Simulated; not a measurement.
**Magnetic state of EuZn2P2 from several starts**

Aim: find out whether EuZn2P2 carries moments, and which collinear order costs least.

Method: PBEsol with U = 4.8 eV on Eu f; plane-wave spin-polarised DFT, collinear, default PAW files, self-consistent single point.

**Measured values to reproduce.**

“Dipolar Magnetic Interactions and A-type Antiferromagnetic Order in the Zintl Phase Insulator EuZn2P2” (2022, arxiv:2203.12739) reports for EuZn2P2, trigonal anti-La2O3 (CaAl2Si2) type, by magnetisation versus field (Sn-flux-grown single crystal): moment (saturation moment per Eu, both field directions) 7 μB [saturation moment in the field-polarised state, not the zero-field ordered moment].

### 1. Starting point

Symmetry: P-3m1, No. 164, trigonal system. The conventional cell has a = 4.064 Å, b = 4.064 Å, c = 6.911 Å, α = 90.00°, β = 90.00°, γ = 120.00°. Nearest to Eu lie 6 P at 3.00 Å. Nearest to Zn lie 4 P at 2.44 to 2.51 Å. Nearest to P lie 4 Zn at 2.44 to 2.51 Å and 3 Eu at 3.00 Å. Farther neighbours are not listed.

Structure file:

```cif
data_structure
_symmetry_space_group_name_H-M 'P 1'
_symmetry_Int_Tables_number 1
_cell_length_a 4.0642
_cell_length_b 4.0642
_cell_length_c 6.9107
_cell_angle_alpha 90.000
_cell_angle_beta 90.000
_cell_angle_gamma 120.000
_cell_volume 98.86
loop_
_atom_site_label
_atom_site_type_symbol
_atom_site_fract_x
_atom_site_fract_y
_atom_site_fract_z
_atom_site_occupancy
Eu1 Eu 0.00000 0.00000 0.00000 1
Zn2 Zn 0.66667 0.33333 0.36594 1
Zn3 Zn 0.33333 0.66667 0.63406 1
P4 P 0.66667 0.33333 0.72977 1
P5 P 0.33333 0.66667 0.27023 1
```

### 2. Run 1 (ferro +)

The first start has every moment pointing the same way.

input.yaml

```yaml
crystal:
  lattice:
    - [4.0641881185, 0.0, 0.0]
    - [-2.0320940593, 3.5196901564, 0.0]
    - [0.0, 0.0, 6.91072704]
  atoms:
    - { symbol: Eu, position: [0.0, 0.0, 0.0], spin: 7.0 }
    - { symbol: Zn, position: [0.66666667, 0.33333333, 0.36594143] }
    - { symbol: Zn, position: [0.33333333, 0.66666667, 0.63405857] }
    - { symbol: P, position: [0.66666667, 0.33333333, 0.72976618] }
    - { symbol: P, position: [0.33333333, 0.66666667, 0.27023382] }
magnetization:
  spin_polarized: true
kpoints:
  mp_grid: { grid: [10, 10, 6] }
hamiltonian:
  xc: pbesol
  hubbard:
    sites: [{ species: Eu, l: f, u_eff: 4.8 }]
    projectors: ortho-atomic
scf:
  occupations: { method: fermi_dirac, width: 0.05 }
checkpoint:
  write: ground.run
  compress: false
  write_wavefunctions: false
  write_every: 100000
```

Run with:

```console
dft run input.yaml --threads 4 --pin off --max-ram 8192MiB --backend cpu --events-out ev --progress --plain --runs-dir out
```

Numbers of over 12 decimals in the logs are rounded to 6 here.

Output:

```text
Engine: dft, aarch64-unknown-linux-gnu
Pseudopotentials: kind: paw
Pseudopotential: Eu, paw, valence charge 17, recommended cutoff 420 eV (normal), Eu.paw
Pseudopotential: Zn, paw, valence charge 12, recommended cutoff 420 eV (normal), Zn.paw
Pseudopotential: P, paw, valence charge 5, recommended cutoff 420 eV (normal), P.paw
Functional definition: PBEsol
  exchange = pbesol_x
  correlation = pbesol_c
Crystal: 5 atoms, lattice volume = 98.856 Å³
Basis set: ecut = 420 eV, 1955 PW (Γ)
Bands: 39, of which v1, the nominal top of the filled ones, is band 26 counted from 1 (25 counted from 0)
Symmetry: 12 space group operations
Space group: P-3m1 (ITA 164), of the structure as read, at distance tolerance 4.6e-5 Å
Magnetic group: BNS 164.85 (UNI 1315), of the structure as read, at distance tolerance 4.6e-5 Å
k-points: 72 of 600
Non-local potential: Eu, projectors of the file, l = 0: 3, l = 1: 2, l = 2: 2, l = 3: 3
Non-local potential: Zn, projectors of the file, l = 0: 2, l = 1: 2, l = 2: 3, l = 3: 1
Non-local potential: P, projectors of the file, l = 0: 2, l = 1: 2, l = 2: 2
PAW form: soft (Blöchl's): semilocal exchange-correlation on the pseudo side does not see the compensation charge
PAW frozen core: Eu, regenerated for the run's functional, and the local potential with it (the file was generated under x = pbe(κ = 0.804, μ = 0.219515), c = pbe(β = 0.066725))
PAW frozen core: Zn, regenerated for the run's functional, and the local potential with it (the file was generated under x = pbe(κ = 0.804, μ = 0.219515), c = pbe(β = 0.066725))
PAW frozen core: P, regenerated for the run's functional, and the local potential with it (the file was generated under x = pbe(κ = 0.804, μ = 0.219515), c = pbe(β = 0.066725))
PAW one-centre angular grid: Eu, 590 points (default); XC on 64 Gauss nodes
PAW one-centre angular grid: Zn, 590 points (default); XC on 64 Gauss nodes
PAW one-centre angular grid: P, 110 points (default); XC on 64 Gauss nodes
Initial density: superposition of atomic densities (chi_scale 0.1, normalization cell, long waves kept (reshape's long-wave potential 0.15 eV rms))
Initial wavefunctions: pseudopotential atomic-orbital guess
Functional: x = pbesol(κ = 0.804, μ = 0.123457), c = pbesol(β = 0.046)
SCF iter   1: F=—  HF=-16708.694090 eV  |F-HF|=—  |Δ(HF+E_count)|=         —  Δρ=3.50e-2 (↑3.50e-2 ↓2.60e-2)  dr2=2.43e0  dr2_m=4.36e-1  M=6.997 μB ∫|m|=7.077 μB  β_m=0.30  ethr=3.10e-3  ⟨swp⟩=6.7  Hψ=27949  notcnv=0  defer=43
preconditioner: auto → Kerker (q_TF=auto, 2.443 Å⁻¹)  [metal: Δε(μ)=0.058 eV  Ē_g=11.663 eV  σ=0.050 eV  W_gap=0.27  n_scr=22 (ndim 8)  ℏωp=26.1 eV  f_vac=0.000  D(μ)=0.38/eV (n_scr^D=0)]
spin=Collinear: Kerker preconditioning applied to the charge; magnetization (m = ρ↑ − ρ↓) channel mixes plain (no charge-response kernel on spin).
SCF iter   2: F=—  HF=-16708.972744 eV  |F-HF|=—  |Δ(HF+E_count)|=   2.79e-1  Δρ=1.94e-2 (↑1.94e-2 ↓1.83e-2)  dr2=9.27e-1  dr2_m=1.83e-1  M=6.994 μB ∫|m|=7.082 μB  β_m=0.45  ethr=3.10e-3  ⟨swp⟩=2.6  Hψ=9359  notcnv=0
SCF iter   3: F=—  HF=-16709.371663 eV  |F-HF|=—  |Δ(HF+E_count)|=   3.99e-1  Δρ=2.05e-2 (↑2.05e-2 ↓8.09e-3)  dr2=7.69e-1  dr2_m=8.63e-2  M=7.000 μB ∫|m|=7.163 μB  β_m=0.45  ethr=1.82e-3  ⟨swp⟩=2.2  Hψ=8571  notcnv=0
SCF iter   4: F=—  HF=-16709.689978 eV  |F-HF|=—  |Δ(HF+E_count)|=   3.18e-1  Δρ=1.03e-2 (↑1.03e-2 ↓2.77e-3)  dr2=2.29e-1  dr2_m=2.18e-2  M=7.000 μB ∫|m|=7.203 μB  β_m=0.73  ethr=1.51e-3  ⟨swp⟩=2.9  Hψ=11894  notcnv=0  defer=2
SCF iter   5: F=—  HF=-16709.732666 eV  |F-HF|=—  |Δ(HF+E_count)|=   4.27e-2  Δρ=4.81e-3 (↑4.81e-3 ↓3.28e-3)  dr2=5.45e-2  dr2_m=2.24e-3  M=7.000 μB ∫|m|=7.185 μB  β_m=0.58  ethr=4.49e-4  ⟨swp⟩=4.3  Hψ=14123  notcnv=0  defer=1
SCF iter   6: F=—  HF=-16709.715128 eV  |F-HF|=—  |Δ(HF+E_count)|=   1.75e-2  Δρ=1.07e-3 (↑9.35e-4 ↓1.07e-3)  dr2=1.01e-2  dr2_m=9.79e-5  M=7.000 μB ∫|m|=7.175 μB  β_m=0.79  ethr=1.07e-4  ⟨swp⟩=3.3  Hψ=11616  notcnv=0  defer=2
SCF iter   7: F=—  HF=-16709.720722 eV  |F-HF|=—  |Δ(HF+E_count)|=   5.59e-3  Δρ=1.35e-3 (↑1.35e-3 ↓3.99e-4)  dr2=2.36e-3  dr2_m=2.59e-4  M=7.000 μB ∫|m|=7.163 μB  β_m=0.90  ethr=1.98e-5  ⟨swp⟩=3.0  Hψ=12013  notcnv=0  defer=1
SCF iter   8: F=—  HF=-16709.720860 eV  |F-HF|=—  |Δ(HF+E_count)|=   1.38e-4  Δρ=6.88e-4 (↑6.88e-4 ↓1.61e-4)  dr2=6.42e-4  dr2_m=9.12e-5  M=7.000 μB ∫|m|=7.162 μB  β_m=0.95  ethr=4.63e-6  ⟨swp⟩=2.5  Hψ=11149  notcnv=0
SCF iter   9: F=—  HF=-16709.721132 eV  |F-HF|=—  |Δ(HF+E_count)|=   2.72e-4  Δρ=2.78e-4 (↑2.78e-4 ↓6.67e-5)  dr2=1.08e-4  dr2_m=1.70e-5  M=7.000 μB ∫|m|=7.162 μB  β_m=0.97  ethr=1.26e-6  ⟨swp⟩=2.5  Hψ=10764  notcnv=0  defer=1
Initial density: handed on by an earlier stage of this run
iter 1 solved again at ethr=3.36e-7 eV; its pass at ethr=1.96e-6 eV (dr2=1.71e-4 eV) is discarded
SCF iter   1: F=—  HF=-16709.721187 eV  |F-HF|=—  |Δ(HF+E_count)|=         —  Δρ=4.78e-4 (↑4.78e-4 ↓6.63e-5)  dr2=2.50e-4  dr2_m=5.18e-5  M=7.000 μB ∫|m|=7.161 μB  ethr=3.36e-7  ⟨swp⟩=2.3  Hψ=47308  notcnv=0
iteration 1: the SCF starts in the orbital order of the open f shells that the search before it chose, by its bands or by converging an SCF in each of two, with that order's moments; no other order was found more than 0.2 meV higher (one found slightly lower counts as degenerate)
preconditioner: auto → Kerker (q_TF=auto, 2.443 Å⁻¹)  [metal: Δε(μ)=0.103 eV  Ē_g=12.245 eV  σ=0.050 eV  W_gap=0.44  n_scr=22 (ndim 8)  ℏωp=26.1 eV  f_vac=0.009  D(μ)=0.09/eV (n_scr^D=0)]
spin=Collinear: Kerker preconditioning applied to the charge; magnetization (m = ρ↑ − ρ↓) channel mixes plain (no charge-response kernel on spin).
SCF iter   2: F=—  HF=-16709.721557 eV  |F-HF|=—  |Δ(HF+E_count)|=   3.70e-4  Δρ=8.98e-4 (↑8.98e-4 ↓1.84e-4)  dr2=1.23e-3  dr2_m=1.36e-4  M=7.000 μB ∫|m|=7.165 μB  β_m=0.30  ethr=3.36e-7  ⟨swp⟩=3.0  Hψ=11026  notcnv=0  defer=2
SCF iter   3: F=—  HF=-16709.721226 eV  |F-HF|=—  |Δ(HF+E_count)|=   3.31e-4  Δρ=1.68e-4 (↑1.68e-4 ↓1.10e-4)  dr2=1.65e-4  dr2_m=1.07e-6  M=7.000 μB ∫|m|=7.164 μB  β_m=0.33  ethr=3.36e-7  ⟨swp⟩=2.1  Hψ=10543  notcnv=0  defer=16
SCF iter   4: F=—  HF=-16709.721200 eV  |F-HF|=—  |Δ(HF+E_count)|=   2.57e-5  Δρ=7.55e-5 (↑5.35e-5 ↓7.55e-5)  dr2=5.06e-5  dr2_m=8.85e-7  M=7.000 μB ∫|m|=7.163 μB  β_m=0.66  ethr=3.24e-7  ⟨swp⟩=1.5  Hψ=6064  notcnv=0  defer=16
SCF iter   5: F=—  HF=-16709.721186 eV  |F-HF|=—  |Δ(HF+E_count)|=   1.40e-5  Δρ=3.88e-5 (↑3.88e-5 ↓2.19e-5)  dr2=3.00e-6  dr2_m=2.54e-7  M=7.000 μB ∫|m|=7.163 μB  β_m=0.83  ethr=9.93e-8  ⟨swp⟩=1.5  Hψ=6331  notcnv=0  defer=16
SCF iter   6: F=—  HF=-16709.721188 eV  |F-HF|=—  |Δ(HF+E_count)|=   1.72e-6  Δρ=3.66e-5 (↑3.66e-5 ↓3.37e-5)  dr2=3.22e-6  dr2_m=3.15e-8  M=7.000 μB ∫|m|=7.163 μB  β_m=0.83  ethr=5.87e-9  ⟨swp⟩=2.0  Hψ=8911  notcnv=0  defer=16
SCF iter   7: F=—  HF=-16709.721186 eV  |F-HF|=—  |Δ(HF+E_count)|=   1.94e-6  Δρ=5.38e-6 (↑5.38e-6 ↓3.08e-6)  dr2=1.04e-7  dr2_m=6.33e-9  M=7.000 μB ∫|m|=7.163 μB  β_m=0.92  ethr=5.87e-9  ⟨swp⟩=2.1  Hψ=8645  notcnv=0  defer=16
SCF iter   8: F=-16709.721186 eV  HF=-16709.721186 eV  |F-HF|=3.28e-8  |Δ(HF+E_count)|=   1.16e-8  Δρ=3.91e-6 (↑3.91e-6 ↓1.43e-6)  dr2=4.81e-8  dr2_m=3.02e-9  M=7.000 μB ∫|m|=7.163 μB  ethr=1.96e-10  ⟨swp⟩=5.1  Hψ=17920  notcnv=0
SCF 1 converged in 8 iterations: F = -16709.721186 eV  dr2 = 4.81e-8
  greatest PAW one-centre occupation: 1.000 electrons in one spin orbital (limit 2), on the Eu atom at site 0 (counted from 0), in its partial waves of l = 0
SCF converged after 17 iterations (9 of them in the search for the orbital order of the open f shells)
Magnetization: 7.0000 μB (29.0000 up, 22.0000 down)
Absolute magnetization: 7.1649 μB (∫|ρ↑−ρ↓|, with the PAW one-centre terms)
Spin contamination: 0.0152 ħ² per cell (⟨S²⟩ above its minimum at these occupations)
Per-site moments (μB) at R_I (Å): [(6.848685, 1.237051), (-0.00341921, 1.005632), (-0.00341921, 1.005632), (-0.026800, 1.005632), (-0.026800, 1.005632)]
Free energy (F): -16709.721186 eV
Harris-Foulkes:  -16709.721186 eV  (|F-HF|=3.28e-8)
Internal energy: -16709.720328 eV  (E = F + TS)
E sigma→0 (E₀):  -16709.720757 eV
Entropy (-TS):   -0.000858 eV (-0.172 meV/atom)
Fermi energy:    10.042812 eV
--- Per-component energies (eV) ---
  E_band       = 83.951641
  E_kinetic    = 755.796792
  E_local      = -5637.068385  (includes V_loc(G=0)·N_el)
  E_nonlocal   = 1775.610049
  E_hartree    = 2333.156611
  E_xc         = -571.178662
  E_vxc        = -431.270969  (∫ρ·V_xc dr)
  E_hubbard    = 0.215185  (on-site DFT+U / exact-exchange correction)
  E_vhub       = -16.225011  (the Hubbard potential's part of the band-sum identity)
  E_paw        = -10976.641550  (= ΣΔE_a)
  E_vpaw       = -1029.199156  (= ΣTr[D̂ρ^β])
  E_aug_tail   = -0.000732  (compensation charges beyond the density's cutoff)
  E_ewald      = -4391.883370
  E_core_change = 2.273733  (= ΣΔE_core)
  E_smearing   = -0.000858  (= −TS)
  E_closure    = -0.000000  (closes the sum)
  Σ components = -16709.721186   (vs F -16709.721186, Δ=0.00e0)
--- Band table (eV; the first three rows and the last of 144) ---
  k-point 0 ↑: bands = [... 22 lower, 8.6051, 8.7030, 8.7030, 8.8007, 9.9634, 10.0722, 10.0722, 10.7683, ... 9 higher]
  k-point 1 ↑: bands = [... 22 lower, 8.5963, 8.7045, 8.7045, 8.8008, 9.4195, 9.8989, 9.8989, 10.5236, ... 9 higher]
  k-point 2 ↑: bands = [... 22 lower, 8.5779, 8.7076, 8.7076, 8.8007, 8.9067, 9.5667, 9.5667, 10.3924, ... 9 higher]
  k-point 71 ↓: bands = [... 22 lower, 11.8926, 12.0710, 14.0273, 14.1945, 14.5242, 14.7882, 15.9007, 16.4309, ... 9 higher]
Occupation matrices written to <dir>
```

Run time: 26 s. Hardware: 4 threads of Arm Neoverse V1, shared host; peak memory 0.78 GiB.

Site moment by atom:

```
atom  site moment (μB)
 Eu1              6.85
 Zn2              0.00
 Zn3              0.00
  P4             -0.03
  P5             -0.03
```

The run ends ferromagnetic, with moments up to 6.85 μB.

### 3. Start 2: antiferro q=(0,1/2,0) +−

Wavevectors q are in fractions of the reciprocal vectors of the first cell as typed.

Now an order with opposed moments, at the same cutoff and smearing.

This order needs a doubled cell of 10 atoms.

input.yaml, the sections that differ from step 2:

```yaml
crystal:
  lattice:
    - [4.0641881185, 0.0, 0.0]
    - [-4.0641881186, 7.0393803128, 0.0]
    - [0.0, 0.0, 6.91072704]
  atoms:
    - { symbol: Eu, position: [0.0, 0.0, 0.0], spin: 7.0 }
    - { symbol: Eu, position: [0.0, 0.5, 0.0], spin: -7.0 }
    - { symbol: Zn, position: [0.66666667, 0.166666665, 0.36594143] }
    - { symbol: Zn, position: [0.66666667, 0.666666665, 0.36594143] }
    - { symbol: Zn, position: [0.33333333, 0.333333335, 0.63405857] }
    - { symbol: Zn, position: [0.33333333, 0.833333335, 0.63405857] }
    - { symbol: P, position: [0.66666667, 0.166666665, 0.72976618] }
    - { symbol: P, position: [0.66666667, 0.666666665, 0.72976618] }
    - { symbol: P, position: [0.33333333, 0.333333335, 0.27023382] }
    - { symbol: P, position: [0.33333333, 0.833333335, 0.27023382] }
kpoints:
  mp_grid: { grid: [10, 5, 6] }
# magnetization, hamiltonian, scf, checkpoint: as in step 2
```

Output:

```text
[...]
Crystal: 10 atoms, lattice volume = 197.712 Å³
Basis set: ecut = 420 eV, 3889 PW (Γ)
Bands: 73, of which v1, the nominal top of the filled ones, is band 51 counted from 1 (50 counted from 0)
Symmetry: 4 space group operations
[...]
k-points: 96 of 300
[...]
Starting magnetic order: antiferromagnet; a translation exchanges its spin sublattices: spin-degenerate at every k-point
[...]
SCF iter   1: F=—  HF=-33417.288866 eV  |F-HF|=—  |Δ(HF+E_count)|=         —  Δρ=3.12e-2 (↑3.12e-2 ↓3.12e-2)  dr2=4.89e0  dr2_m=8.86e-1  M=-0.000 μB ∫|m|=13.858 μB  β_m=0.30  ethr=3.10e-3  ⟨swp⟩=6.7  Hψ=66424  notcnv=0  defer=208
[...]
SCF iter   2: F=—  HF=-33417.561941 eV  |F-HF|=—  |Δ(HF+E_count)|=   2.73e-1  Δρ=2.13e-2 (↑2.13e-2 ↓2.12e-2)  dr2=2.46e0  dr2_m=4.05e-1  M=0.002 μB ∫|m|=13.943 μB  β_m=0.52  ethr=3.10e-3  ⟨swp⟩=2.2  Hψ=23459  notcnv=0  defer=1
[...]
spin=Collinear: Resta preconditioning applied to the charge; magnetization (m = ρ↑ − ρ↓) channel mixes plain (no charge-response kernel on spin).
SCF iter   3: F=—  HF=-33419.163068 eV  |F-HF|=—  |Δ(HF+E_count)|=    1.60e0  Δρ=9.86e-3 (↑9.59e-3 ↓9.86e-3)  dr2=6.99e-1  dr2_m=5.60e-2  M=-0.000 μB ∫|m|=14.171 μB  β_m=0.60  ethr=2.41e-3  ⟨swp⟩=2.7  Hψ=30033  notcnv=0
[...]
SCF iter   7: F=-33419.426807 eV  HF=-33419.426807 eV  |F-HF|=5.69e-8  |Δ(HF+E_count)|=   1.16e-7  Δρ=4.55e-6 (↑4.55e-6 ↓1.26e-6)  dr2=4.54e-8  dr2_m=8.14e-9  M=-0.000 μB ∫|m|=14.187 μB  ethr=9.80e-11  ⟨swp⟩=7.1  Hψ=64134  notcnv=0
SCF 1 converged in 7 iterations: F = -33419.426807 eV  dr2 = 4.54e-8
[...]
SCF converged after 15 iterations (8 of them in the search for the orbital order of the open f shells)
Magnetization: -0.0000 μB (51.0000 up, 51.0000 down)
Absolute magnetization: 14.1909 μB (∫|ρ↑−ρ↓|, with the PAW one-centre terms)
[...]
Per-site moments (μB) at R_I (Å): [(6.844517, 1.237051), (-6.844539, 1.237051), (0.00154437, 1.005632), (-0.00154311, 1.005632), (-0.00154311, 1.005632), (0.00154437, 1.005632), (-0.00550617, 1.005632), (0.00550899, 1.005632), (0.00550899, 1.005632), (-0.00550617, 1.005632)]
Free energy (F): -33419.426807 eV
[...]
Internal energy: -33419.426300 eV  (E = F + TS)
E sigma→0 (E₀):  -33419.426553 eV
Entropy (-TS):   -0.000506 eV (-0.051 meV/atom)
Fermi energy:    10.026680 eV
[...]
--- Band table (eV; the first three rows and the last of 192) ---
  k-point 0 ↑: bands = [... 47 lower, 8.8383, 9.8593, 9.8707, 9.8799, 10.2166, 10.6075, 11.1222, 11.6568, ... 18 higher]
  k-point 1 ↑: bands = [... 47 lower, 8.8816, 9.3265, 9.7170, 9.7273, 10.2800, 10.5111, 11.6915, 11.8730, ... 18 higher]
  k-point 2 ↑: bands = [... 47 lower, 8.9212, 8.9865, 9.4176, 9.4266, 10.3617, 10.4574, 11.8190, 11.8389, ... 18 higher]
  k-point 95 ↓: bands = [... 47 lower, 8.7634, 8.7734, 8.8105, 8.8481, 11.8918, 11.9974, 12.2594, 12.5158, ... 18 higher]
Occupation matrices written to <dir>
```

Wall time 3.1 min (4 threads); peak memory 2.3 GiB.

Site moment by atom:

```
atom  site moment (μB)
 Eu1              6.84
 Eu2             -6.84
 Zn3              0.00
 Zn4              0.00
 Zn5              0.00
 Zn6              0.00
  P7             -0.01
  P8              0.01
  P9              0.01
 P10             -0.01
```

The run ends antiferromagnetic, with moments up to 6.84 μB, 1.56 meV an atom above the first run in free energy.

### 4. Ranking

Lowest of the starts tried; no proof of the ground state. Ranking, by row:

```
             typed order        final state  order kept  energy over the lowest (meV an atom)  energy (meV a magnetic atom)  largest moment (μB)  net moment (μB a cell)  atoms
                 ferro +      ferromagnetic         yes                                     0                             0                6.849                       7      5
antiferro q=(0,1/2,0) +-  antiferromagnetic         yes                                 1.557                         7.783                6.845                       0     10
```

### 5. Results

```json
{
 "lowest state found": "ferromagnetic (typed ferro +)",
 "largest site moment in that state": "6.85 μB",
 "net moment a cell in that state": "7 μB",
 "next state": "antiferromagnetic, 7.78 meV a magnetic atom higher"
}
```

What this shows: Of the runs that finished, the ferromagnetic state from the start «ferro +» lies lowest, with moments up to 6.85 μB, 7.8 meV a magnetic atom below the next, an antiferromagnetic state. The moments on Eu change by no more than 1 % between the orders, so they keep their size.

What this leaves open: Only the starts of this study were tried, which is no proof of the ground state: further patterns and wavevectors are not in the ranking. Computed site moments are spin alone, and a bulk measurement is set against the net moment of the parallel state; measured ones hold the orbital part as well. The cell is a computed entry of a database, at its computed volume; whether it is the phase that this substance takes at low temperature was not checked, so the results belong to this structure alone. The 4f shell is half filled, so it carries no orbital moment to first order.

Comparison with the measured values:

```
                                     quantity  measured  PBEsol with U = 4.8 eV on Eu f
moment (net of the parallel state, a Eu) (μB)         7                   7.00 (+0.0 %)
```

Measured values from arxiv:2203.12739 (2022).

Verdict: The moment matches within 0.05 %. No cell relaxation is part of this session.

[Logs and program files are shortened in this print: banners, set-up blocks, solver, clock and traceback lines can be left out without a mark of their own.]

[Logs are printed without paths, hosts, clocks, repeated set-up lines and the standing remarks that a program may print on its own settings, such as how far it seeks lower states.]

[Hosts, paths, dates, database ids (printed as entryN), source tags and the programs' standing remarks are cut or masked in the printed files.]

[Where a cell is said to come from a database of computed structures, the database is the Materials Project.]
